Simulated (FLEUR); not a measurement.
# Magnetic state of ErSe from several starts

Aim: find out whether ErSe carries moments, and which collinear order costs least.

Main program and level: FLEUR MaX-R8.1; PBE with U = 6.7 eV, J = 0.7 eV on Er f; all-electron FLAPW, Dirac cores, scalar-relativistic bands.

**1. The starting structure**

It takes space group Fm-3m (No. 225, cubic). Conventional cell: a = 5.675 Å, b = 5.675 Å, c = 5.675 Å, α = 90.00°, β = 90.00°, γ = 90.00°. Er has 6 Se at 2.84 Å nearest. Se has 6 Er at 2.84 Å nearest. Farther neighbours and most contacts between anions are not listed.

The cell comes from a database of computed structures and need not be the stable phase.

**2. Start 1: ferro +**

The parallel start is the test of whether parallel moments hold. A Hubbard U acts on the open shell, since semilocal functionals spread its electrons too much.

The file n_mmp_mat seeds the f occupations with whole cubic orbitals by Hund's first rule, so that the U acts from the first pass. inpgen writes inp.xml from crystal.txt; cutoffs, mixing, functional, smearing and local orbitals are then set in the file. The k list default-1 (kpts.xml, not shown) is a Γ-centred 6×6×6 mesh; where the ranks do not divide the number of points, some are split in two of half the weight.

inp.xml

```
<?xml version="1.0" encoding="UTF-8" standalone="no"?>
<fleurInput fleurInputVersion="0.39">
   <comment>
      ErSe
   </comment>
   <calculationSetup>
      <cutoffs Kmax="3.6" Gmax="10.8" GmaxXC="10.8" numbands="0"/>
      <scfLoop itmax="130" minDistance="0.0001" maxIterBroyd="15" imix="Anderson" alpha="0.05" precondParam="0.0" spinf="2.0" sdNocoIR="T"/>
      <coreElectrons ctail="T" frcor="F" kcrel="0" coretail_lmax="0"/>
      <xcFunctional name="pbe" relativisticCorrections="F"/>
      <magnetism jspins="2"/>
      <soc l_soc="F" theta="0.0" phi="0.0" spav="F"/>
      <expertModes spex="0" secvar="F"/>
      <geometryOptimization l_f="F" forcealpha="1.0" forcemix="BFGS" epsdisp="0.00001" epsforce="0.00001"/>
      <ldaU l_linMix="F" mixParam="0.05" spinf="1.0"/>
   </calculationSetup>
   <cell>
      <bzIntegration valenceElectrons="38.0" mode="hist" fermiSmearingEnergy="0.00110248">
         <kPointListSelection listName="default-1"/>
         <xi:include xmlns:xi="http://www.w3.org/2001/XInclude" href="kpts.xml"> </xi:include>
      </bzIntegration>
      <xi:include xmlns:xi="http://www.w3.org/2001/XInclude" href="sym.xml"> </xi:include>
      <bulkLattice scale="1.0">
         <bravaisMatrix>
            <row-1>    0.0000000000000000     5.3619539660815354     5.3619539660815354</row-1>
            <row-2>    5.3619539660815354     0.0000000000000000     5.3619539660815354</row-2>
            <row-3>    5.3619539660815354     5.3619539660815354     0.0000000000000000</row-3>
         </bravaisMatrix>
      </bulkLattice>
   </cell>
   <atomSpecies>
      <species name="Erbium (Er3.000" element="Er" atomicNumber="68">
         <mtSphere radius="2.61" gridPoints="863" logIncrement="0.015"/>
         <atomicCutoffs lmax="10" lnonsphr="8"/>
         <electronConfig flipSpins="F">
            <coreConfig>(1s1/2) (2s1/2) (2p1/2) (2p3/2) (3s1/2) (3p1/2) (3p3/2) (4s1/2) (3d3/2) (3d5/2) (4p1/2) (4p3/2) (4d3/2) (4d5/2)</coreConfig>
            <valenceConfig>(5s1/2) (5p1/2) (5p3/2) (6s1/2) (4f5/2) (4f7/2)</valenceConfig>
            <stateOccupation state="(4f5/2)" spinUp="3.0" spinDown="2.1428571428571"/>
            <stateOccupation state="(4f7/2)" spinUp="4.0" spinDown="2.8571428571429"/>
         </electronConfig>
         <energyParameters s="6" p="6" d="5" f="4"/>
         <ldaU l="3" U="6.7" J="0.7" l_amf="F"/>
         <lo type="SCLO" l="0" n="5" eDeriv="0"/>
         <lo type="SCLO" l="1" n="5" eDeriv="0"/>
      </species>
      <species name="Selenium (Se)" element="Se" atomicNumber="34">
         <mtSphere radius="2.61" gridPoints="863" logIncrement="0.015"/>
         <atomicCutoffs lmax="10" lnonsphr="8"/>
         <electronConfig flipSpins="F">
            <coreConfig>(1s1/2) (2s1/2) (2p1/2) (2p3/2) (3s1/2) (3p1/2) (3p3/2)</coreConfig>
            <valenceConfig>(4s1/2) (3d3/2) (3d5/2) (4p1/2) (4p3/2)</valenceConfig>
            <stateOccupation state="(4p1/2)" spinUp="0.666667" spinDown="0.666667"/>
            <stateOccupation state="(4p3/2)" spinUp="1.333333" spinDown="1.333333"/>
         </electronConfig>
         <energyParameters s="4" p="4" d="3" f="4"/>
      </species>
   </atomSpecies>
   <atomGroups>
      <atomGroup species="Erbium (Er3.000">
         <relPos label="                   1">.0000000000 .0000000000 .0000000000</relPos>
         <force calculate="T" relaxXYZ="TTT"/>
      </atomGroup>
      <atomGroup species="Selenium (Se)">
         <relPos label="                   2">1.000/2.000 1.000/2.000 1.000/2.000</relPos>
         <force calculate="T" relaxXYZ="TTT"/>
      </atomGroup>
   </atomGroups>
   <output dos="F" band="F" slice="F">
      <bandDOS minEnergy="-.5*Htr" maxEnergy="0.5*Htr" sigma="0.015" storeEVData="T"/>
      <plotting iplot="0" polar="F">
         <plot TwoD="T" vec1="  1.0  0.0  0.0" vec2="  0.0  1.0  0.0" vec3="  0.0  0.0  1.0" zero="  0.0  0.0  0.0" file="plot"/>
      </plotting>
      <moessbauerParams electricFieldGradient="F" isomerShift="F" coreHyperfine="F" valenceHyperfine="F"/>
   </output>
</fleurInput>
```

crystal.txt

```
ErSe
&input film=F cartesian=F /
0.00000000000  2.83742384480  2.83742384480
2.83742384480  0.00000000000  2.83742384480
2.83742384480  2.83742384480  0.00000000000
1.8897261246
1.0 1.0 1.0

2
68 0.00000000000  0.00000000000  0.00000000000 : 3.000
34 0.50000000000  0.50000000000  0.50000000000

&kpt div1=6 div2=6 div3=6 gamma=T /
```

Started as:

```bash
$ OMP_NUM_THREADS=1 inpgen -f crystal.txt > inpgen.log  # inp.xml is then edited as shown
$ OMP_NUM_THREADS=1 mpirun -n 2 fleur_MPI > fleur.log
```

The log of the run:

```text
Welcome to FLEUR        (www.flapw.de)
      MaX-Release 8.1          (www.max-centre.eu)

 ========== k-point set info ==========
 Selected k-point list: default-1
 k-point list type: mesh
 6 x 6 x 6
 Number of k points: 16

 ------------Calculation Setup---------------------------
 Number of MPI-tasks      :            2
 Number of PE/node        :            2
 Number of OMP-threads    :            1
 k-points in parallel     :            2
 pe's per k-point         :            1
 No of k-point loops      :            8
 Eigenvalue solver        :       lapack
 Number of basis functions:          271
 Approximate size of matrices (H+S) per k-point:         0.001 GB
 --------------------------------------------------------
 Iteration:     1   Distance:      50.75421819 me/bohr^3
 Iteration:     2   Distance:      47.96972183 me/bohr^3
 Iteration:     3   Distance:      38.34707982 me/bohr^3
 Iteration:     4   Distance:      28.37755539 me/bohr^3
 Iteration:     5   Distance:      26.42769830 me/bohr^3
 Iteration:     6   Distance:       8.47289962 me/bohr^3
 Iteration:     7   Distance:       2.75067067 me/bohr^3
 Iteration:     8   Distance:       0.60039467 me/bohr^3
 Iteration:     9   Distance:       3.52106137 me/bohr^3
 Iteration:    10   Distance:       1.90734873 me/bohr^3
 Iteration:    11   Distance:       1.79646016 me/bohr^3
 Iteration:    12   Distance:       1.20615918 me/bohr^3
 Iteration:    13   Distance:       1.14236350 me/bohr^3
 Iteration:    14   Distance:       0.41591988 me/bohr^3
 Iteration:    15   Distance:       0.45157912 me/bohr^3
 Iteration:    16   Distance:       0.10787963 me/bohr^3
 Iteration:    17   Distance:       0.09684089 me/bohr^3
 Iteration:    18   Distance:       0.04632643 me/bohr^3
 Iteration:    19   Distance:       0.02087829 me/bohr^3
 Iteration:    20   Distance:       0.03465353 me/bohr^3
 Iteration:    21   Distance:       0.01821313 me/bohr^3
 Iteration:    22   Distance:       0.02212731 me/bohr^3
 Iteration:    23   Distance:       0.00237695 me/bohr^3
 Iteration:    24   Distance:       0.00312523 me/bohr^3
 Iteration:    25   Distance:       0.00048551 me/bohr^3
 Iteration:    26   Distance:       0.00007136 me/bohr^3

 ********************************************************************
 Run finished successfully
 Stop message:
   all done
 ********************************************************************

--- out.xml (last complete iteration) ---
<iteration numberForCurrentRun="   26" overallNumber="   26">
         [... left out ...]
         <bandgap value="0.0005539484" units="eV"/>
         <sumValenceSingleParticleEnergies value="-17.3821394345" units="Htr"/>
         <FermiEnergy value="0.3979425997" units="Htr"/>
         <valenceDensity>
            <mtCharges spin="1">
               <mtCharge atomType="1" total="11.2938446" s="1.0555309" p="2.9634009" d="0.3053214" f="6.9666925"/>
               <mtCharge atomType="2" total="7.6479100" s="0.8544885" p="1.7736406" d="5.0109494" f="0.0061632"/>
            </mtCharges>
            <mtCharges spin="2">
               <mtCharge atomType="1" total="8.7259498" s="1.0536537" p="2.9561344" d="0.3230094" f="4.3903278"/>
               <mtCharge atomType="2" total="7.6537605" s="0.8549959" p="1.7763022" d="5.0132140" f="0.0068376"/>
            </mtCharges>
            <spinDependentCharge spin="1" total="20.2476045" interstitial="1.3058499" mtSpheres="18.9417546"/>
            <spinDependentCharge spin="2" total="17.7523955" interstitial="1.3726852" mtSpheres="16.3797103"/>
            <totalCharge value="38.0000000000"/>
         </valenceDensity>
         [... left out ...]
         <allElectronCharges>
            <spinDependentCharge spin="1" total="52.2476045" interstitial="1.3058612" mtSpheres="50.9417433"/>
            <spinDependentCharge spin="2" total="49.7523955" interstitial="1.3726970" mtSpheres="48.3796985"/>
            <totalCharge value="101.9999999877"/>
         </allElectronCharges>
         <magneticMomentsInMTSpheres units="muBohr">
            <globalMagMoment atomType="1" vec="0.00000   0.00000   2.56790"/>
            <localMagMoment atomType="1" vec="0.00000   0.00000   2.56790"/>
            <globalMagMoment atomType="2" vec="0.00000   0.00000  -0.00585"/>
            <localMagMoment atomType="2" vec="0.00000   0.00000  -0.00585"/>
         </magneticMomentsInMTSpheres>
         <moessbauerParams unitsHFF="kG" unitsIS="e/bohr^3" unitsEFG="Htr/bohr^2">
         </moessbauerParams>
         <totalEnergy value="   -15530.0363483184" units="Htr">
            <sumOfEigenvalues value="    -9429.2664181827">
               <coreElectrons value="-9411.8842787482"/>
               <valenceElectrons value="-17.3821394345"/>
            </sumOfEigenvalues>
            <densityCoulombPotentialIntegral value="-25897.7495705245"/>
            <densityEffectivePotentialIntegral value="-26377.7736357371"/>
            <chargeDenXCDenIntegral value="-367.5088289924"/>
            <FockExchangeEnergyValence value="0.0000000000"/>
            <FockExchangeEnergyCore value="0.0000000000"/>
            <atomTypeDependentContributions atomType="1">
               <electronNucleiInteractionDifferentMTs value="16187.0509719143"/>
               <MadelungTerm value="-33.7233521885"/>
            </atomTypeDependentContributions>
            <atomTypeDependentContributions atomType="2">
               <electronNucleiInteractionDifferentMTs value="2932.6267124516"/>
               <MadelungTerm value="-9.9604203685"/>
            </atomTypeDependentContributions>
            <dftUCorrection value="-1.2015053048"/>
            <tkbTimesEntropy value="0.0007315783"/>
            <freeEnergy value="-15530.0370798968"/>
            <extrapolationTo0K value="-15530.0367141076"/>
         </totalEnergy>
         <ldaUDensityMatrix>
            <densityMatrixFor spin="1" atomType="1" uIndex="1" l="3" U="6.70000000" J="0.70000000">
               (+0.99621,+0.00000) (+0.00000,+0.00000) (+0.00000,+0.00000) (+0.00000,+0.00000) (+0.00191,+0.00000) (+0.00000,+0.00000) (+0.00000,+0.00000)
               (+0.00000,+0.00000) (+0.99307,+0.00000) (+0.00000,+0.00000) (+0.00000,+0.00000) (+0.00000,+0.00000) (+0.00068,+0.00000) (+0.00000,+0.00000)
               (+0.00000,+0.00000) (+0.00000,+0.00000) (+0.99522,+0.00000) (+0.00000,+0.00000) (+0.00000,+0.00000) (+0.00000,+0.00000) (+0.00191,+0.00000)
               (+0.00000,+0.00000) (+0.00000,+0.00000) (+0.00000,+0.00000) (+0.99769,+0.00000) (+0.00000,+0.00000) (+0.00000,+0.00000) (+0.00000,+0.00000)
               (+0.00191,+0.00000) (+0.00000,+0.00000) (+0.00000,+0.00000) (+0.00000,+0.00000) (+0.99522,+0.00000) (+0.00000,+0.00000) (+0.00000,+0.00000)
               (+0.00000,+0.00000) (+0.00068,+0.00000) (+0.00000,+0.00000) (+0.00000,+0.00000) (+0.00000,+0.00000) (+0.99307,+0.00000) (+0.00000,+0.00000)
               (+0.00000,+0.00000) (+0.00000,+0.00000) (+0.00191,+0.00000) (+0.00000,+0.00000) (+0.00000,+0.00000) (+0.00000,+0.00000) (+0.99621,+0.00000)
            </densityMatrixFor>
            <densityMatrixFor spin="2" atomType="1" uIndex="1" l="3" U="6.70000000" J="0.70000000">
               (+0.46055,+0.00000) (+0.00000,+0.00000) (+0.00000,+0.00000) (+0.00000,+0.00000) (-0.41190,+0.00000) (+0.00000,+0.00000) (+0.00000,+0.00000)
               (+0.00000,+0.00000) (+0.99062,+0.00000) (+0.00000,+0.00000) (+0.00000,+0.00000) (+0.00000,+0.00000) (+0.00169,+0.00000) (+0.00000,+0.00000)
               (+0.00000,+0.00000) (+0.00000,+0.00000) (+0.67325,+0.00000) (+0.00000,+0.00000) (+0.00000,+0.00000) (+0.00000,+0.00000) (-0.41190,+0.00000)
               (+0.00000,+0.00000) (+0.00000,+0.00000) (+0.00000,+0.00000) (+0.14150,+0.00000) (+0.00000,+0.00000) (+0.00000,+0.00000) (+0.00000,+0.00000)
               (-0.41190,+0.00000) (+0.00000,+0.00000) (+0.00000,+0.00000) (+0.00000,+0.00000) (+0.67325,+0.00000) (+0.00000,+0.00000) (+0.00000,+0.00000)
               (+0.00000,+0.00000) (+0.00169,+0.00000) (+0.00000,+0.00000) (+0.00000,+0.00000) (+0.00000,+0.00000) (+0.99062,+0.00000) (+0.00000,+0.00000)
               (+0.00000,+0.00000) (+0.00000,+0.00000) (-0.41190,+0.00000) (+0.00000,+0.00000) (+0.00000,+0.00000) (+0.00000,+0.00000) (+0.46055,+0.00000)
            </densityMatrixFor>
         </ldaUDensityMatrix>
         <ldaUDensityMatrixConvergence>
            <distance spin="1" distance="0.000000"/>
            <distance spin="2" distance="0.000003"/>
         </ldaUDensityMatrixConvergence>
         <densityConvergence units="me/bohr^3">
            <chargeDensity spin="1" distance="0.0000430972"/>
            <chargeDensity spin="2" distance="0.0000561557"/>
            <overallChargeDensity distance="0.0000713645"/>
            <spinDensity distance="0.0000702052"/>
         </densityConvergence>
      </iteration>
```

The job ended after 21 s (2 MPI ranks of Arm Neoverse V2, shared host; peak memory 0.16 GiB; 42 s of CPU time).

This step gave:

```
free energy                                                       : -422593.8374 eV
program's band gap on this mesh (in a metal only a level spacing) : 5.54e-4 eV
magnetization                                                     : 2.495 μB
final state                                                       : ferromagnetic
largest moment                                                    : 2.568 μB
```

After 26 cycles the largest moment stands at 2.57 μB.

[end of part 1 of 3]

[Logs and program files are shortened in this print: banners, set-up blocks, solver, clock and traceback lines can be left out without a mark of their own.]

[Logs are printed without paths, hosts, clocks, repeated set-up lines and the standing remarks that a program may print on its own settings, such as how far it seeks lower states.]

[Hosts, paths, dates, database ids (printed as entryN), source tags and the programs' standing remarks are cut or masked in the printed files.]

[Where a cell is said to come from a database of computed structures, the database is the Materials Project.]
